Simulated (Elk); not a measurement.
# TlNiI3: moments or none

Aim: find out whether TlNiI3 carries moments when they start parallel, and what they gain.

Main program and level: Elk 11.2.3 (patched build); PBE; all-electron APW+lo, Dirac cores, scalar-relativistic bands.

Report form: the programs' logs are mostly left out.

## 1. Set-up

It takes space group Pm-3m (No. 221, cubic). Conventional cell: a = 5.536 Å, b = 5.536 Å, c = 5.536 Å, α = 90.00°, β = 90.00°, γ = 90.00°. Nearest to Ni lie 6 I at 2.77 Å. Nearest to Tl lie 12 I at 3.91 Å. Nearest to I lie 2 Ni at 2.77 Å. invented: MnTlCl3 (Pm-3m) with Ni for Mn, I for Cl. Farther neighbours and most contacts between anions are not listed.

The cell is a made-up one and need not be a known phase.

## 2. Run 1 (ferro +)

Parallel moments need no larger cell; this start tests for a ferromagnetic state only.

Moments are seeded by fields in the spheres (the last three columns under atoms), set against the wanted direction and reduced each loop.

Input file elk.in:

```
tasks
  0

xctype
  20

rgkmax
  7.0

nempty
  14

swidth
  0.003

reducebf
  0.6

epsengy
  1e-05

maxscl
  100

lmaxi
  2

spinpol
  .true.

sppath
  './'

avec
  10.46240254858 0.00000000000 0.00000000000
  0.00000000000 10.46240254858 0.00000000000
  0.00000000000 0.00000000000 10.46240254858

atoms
  3
  'Ni.in'
  1
  0.5000000000 0.5000000000 0.5000000000   0.000000 0.000000 -0.200000
  'Tl.in'
  1
  0.0000000000 0.0000000000 0.0000000000   0.000000 0.000000 0.000000
  'I.in'
  3
  0.0000000000 0.5000000000 0.5000000000   0.000000 0.000000 0.000000
  0.5000000000 0.5000000000 0.0000000000   0.000000 0.000000 0.000000
  0.5000000000 0.0000000000 0.5000000000   0.000000 0.000000 0.000000

ngridk
  4 4 4
```

The run is started by

```
> OMP_NUM_THREADS=4 elk
```

Elapsed: 2 min, on 4 threads of Arm Neoverse V1, shared host; peak memory 0.57 GiB.

Spin moment in the muffin-tin sphere by atom:

| atom | spin moment in the muffin-tin sphere (μB) |
| --- | --- |
| Ni1 | 0.401 |
| Tl2 | 0.000 |
| I3 | 0.029 |
| I4 | 0.029 |
| I5 | 0.029 |

This step gave:

```yaml
density_of_states_at_the_fermi_level: 2.546 states/eV/cell
moment_between_the_spheres: 0.03371 μB
magnetization: 0.5218 μB
final_state: ferromagnetic
```

After 21 cycles the largest moment stands at 0.401 μB.

## 3. Start 2: no spin polarisation

A run without seeds gives the energy of the state without moments.

Edit elk.in of step 2 so:

```diff
@@ -15,5 +15,2 @@
 
-reducebf
-  0.6
-
 epsengy
@@ -26,5 +23,2 @@
   2
-
-spinpol
-  .true.
 
@@ -42,3 +36,3 @@
   1
-  0.5000000000 0.5000000000 0.5000000000   0.000000 0.000000 -0.200000
+  0.5000000000 0.5000000000 0.5000000000   0.000000 0.000000 0.000000
   'Tl.in'
```

The run is started by

```
> OMP_NUM_THREADS=4 elk
```

It took 17 s on 4 threads; peak memory 0.21 GiB; 53 s of CPU time.

Read from the output:

| Quantity | Value |
| --- | --- |
| density of states at the Fermi level | 4.236 states/eV/cell |
| final state | non-magnetic (no spin polarisation) |

It lies 10.8 meV a seeded atom over the first start.

## 4. Ranking

These are free energies at a smearing of 0.0816 eV, so its entropy term is in the differences. They are divided by the number of seeded atoms, so that cells of unlike size compare.

Orders:

| start | final state | typed order kept | energy over the lowest (meV a seeded atom) | largest sphere moment (μB) | net moment (μB a primitive cell) | DOS at the Fermi level (states/eV a primitive cell) | mesh matched | CPU time (s) |
| --- | --- | --- | --- | --- | --- | --- | --- | --- |
| ferro + | ferromagnetic | yes | 0 | 0.4014 | 0.5218 | 2.546 | yes | 412.4 |
| no spin polarisation | non-magnetic | - | 10.8 | 0 | 0 | 4.236 | yes | 53.09 |

## 5. Spin–orbit coupling

Orbital moments arise only with spin–orbit coupling, and measured moments hold them.

The run goes on from the saved lowest state, with the moments along the z axis of the cell.

Edit elk.in of step 3 so:

```diff
@@ -1,3 +1,4 @@
 tasks
-  0
+  1
+  15
 
@@ -15,2 +16,5 @@
 
+reducebf
+  0.6
+
 epsengy
@@ -22,3 +26,12 @@
 lmaxi
-  2
+  3
+
+spinpol
+  .true.
+
+spinorb
+  .true.
+
+cmagz
+  .true.
 
@@ -36,3 +49,3 @@
   1
-  0.5000000000 0.5000000000 0.5000000000   0.000000 0.000000 0.000000
+  0.5000000000 0.5000000000 0.5000000000   0.000000 0.000000 -0.000200
   'Tl.in'
```

The run is started by

```
> OMP_NUM_THREADS=4 elk
```

Run time: 4.7 min. Hardware: 4 threads; peak memory 0.69 GiB; 17 min of CPU time.

Spin moment in the muffin-tin sphere by atom:

| atom | spin moment in the muffin-tin sphere (μB) |
| --- | --- |
| Ni1 | 0.400 |
| Tl2 | 0.000 |
| I3 | 0.027 |
| I4 | 0.030 |
| I5 | 0.027 |

Read from the output:

| Item | Value |
| --- | --- |
| density of states at the Fermi level | 2.628 states/eV/cell |
| moment between the spheres | 0.03199 μB |
| magnetization | 0.5158 μB |
| final state | ferromagnetic |

Orbital moment <L> in the sphere by atom:

| atom | x (μB) | y (μB) | z (μB) | size |
| --- | --- | --- | --- | --- |
| Ni1 | 0.0000 | 0.0000 | 0.0382 | 0.0382 |
| Tl2 | 0.0000 | 0.0000 | 0.0001 | 0.0001 |
| I3 | 0.0000 | 0.0000 | -0.0022 | 0.0022 |
| I4 | 0.0000 | 0.0000 | 0.0008 | 0.0008 |
| I5 | 0.0000 | 0.0000 | -0.0022 | 0.0022 |

## 6. Results

```
lower run                                                            : with moments
largest site moment                                                  : 0.401 μB
energy gained by spin polarisation                                   : 10.8 meV a seeded atom
with spin–orbit coupling: largest spin moment and its orbital moment : 0.400 and 0.0382 μB
```

What this shows: The crystal holds moments, up to 0.401 μB, and gains 10.8 meV a seeded atom by them. Spin polarisation gains little. The orbital moment is almost quenched. No antiferromagnetic order was tried, so the session says nothing on how the moments order. With a GGA and lmaxo under 10 this build's totals carry angular errors that reach some ten meV an atom in oxides, so smaller differences are in doubt.

[Logs and program files are shortened in this print: banners, set-up blocks, solver, clock and traceback lines can be left out without a mark of their own.]

[Logs are printed without paths, hosts, clocks, repeated set-up lines and the standing remarks that a program may print on its own settings, such as how far it seeks lower states.]

[Hosts, paths, dates, database ids (printed as entryN), source tags and the programs' standing remarks are cut or masked in the printed files.]

[Where a cell is said to come from a database of computed structures, the database is the Materials Project.]
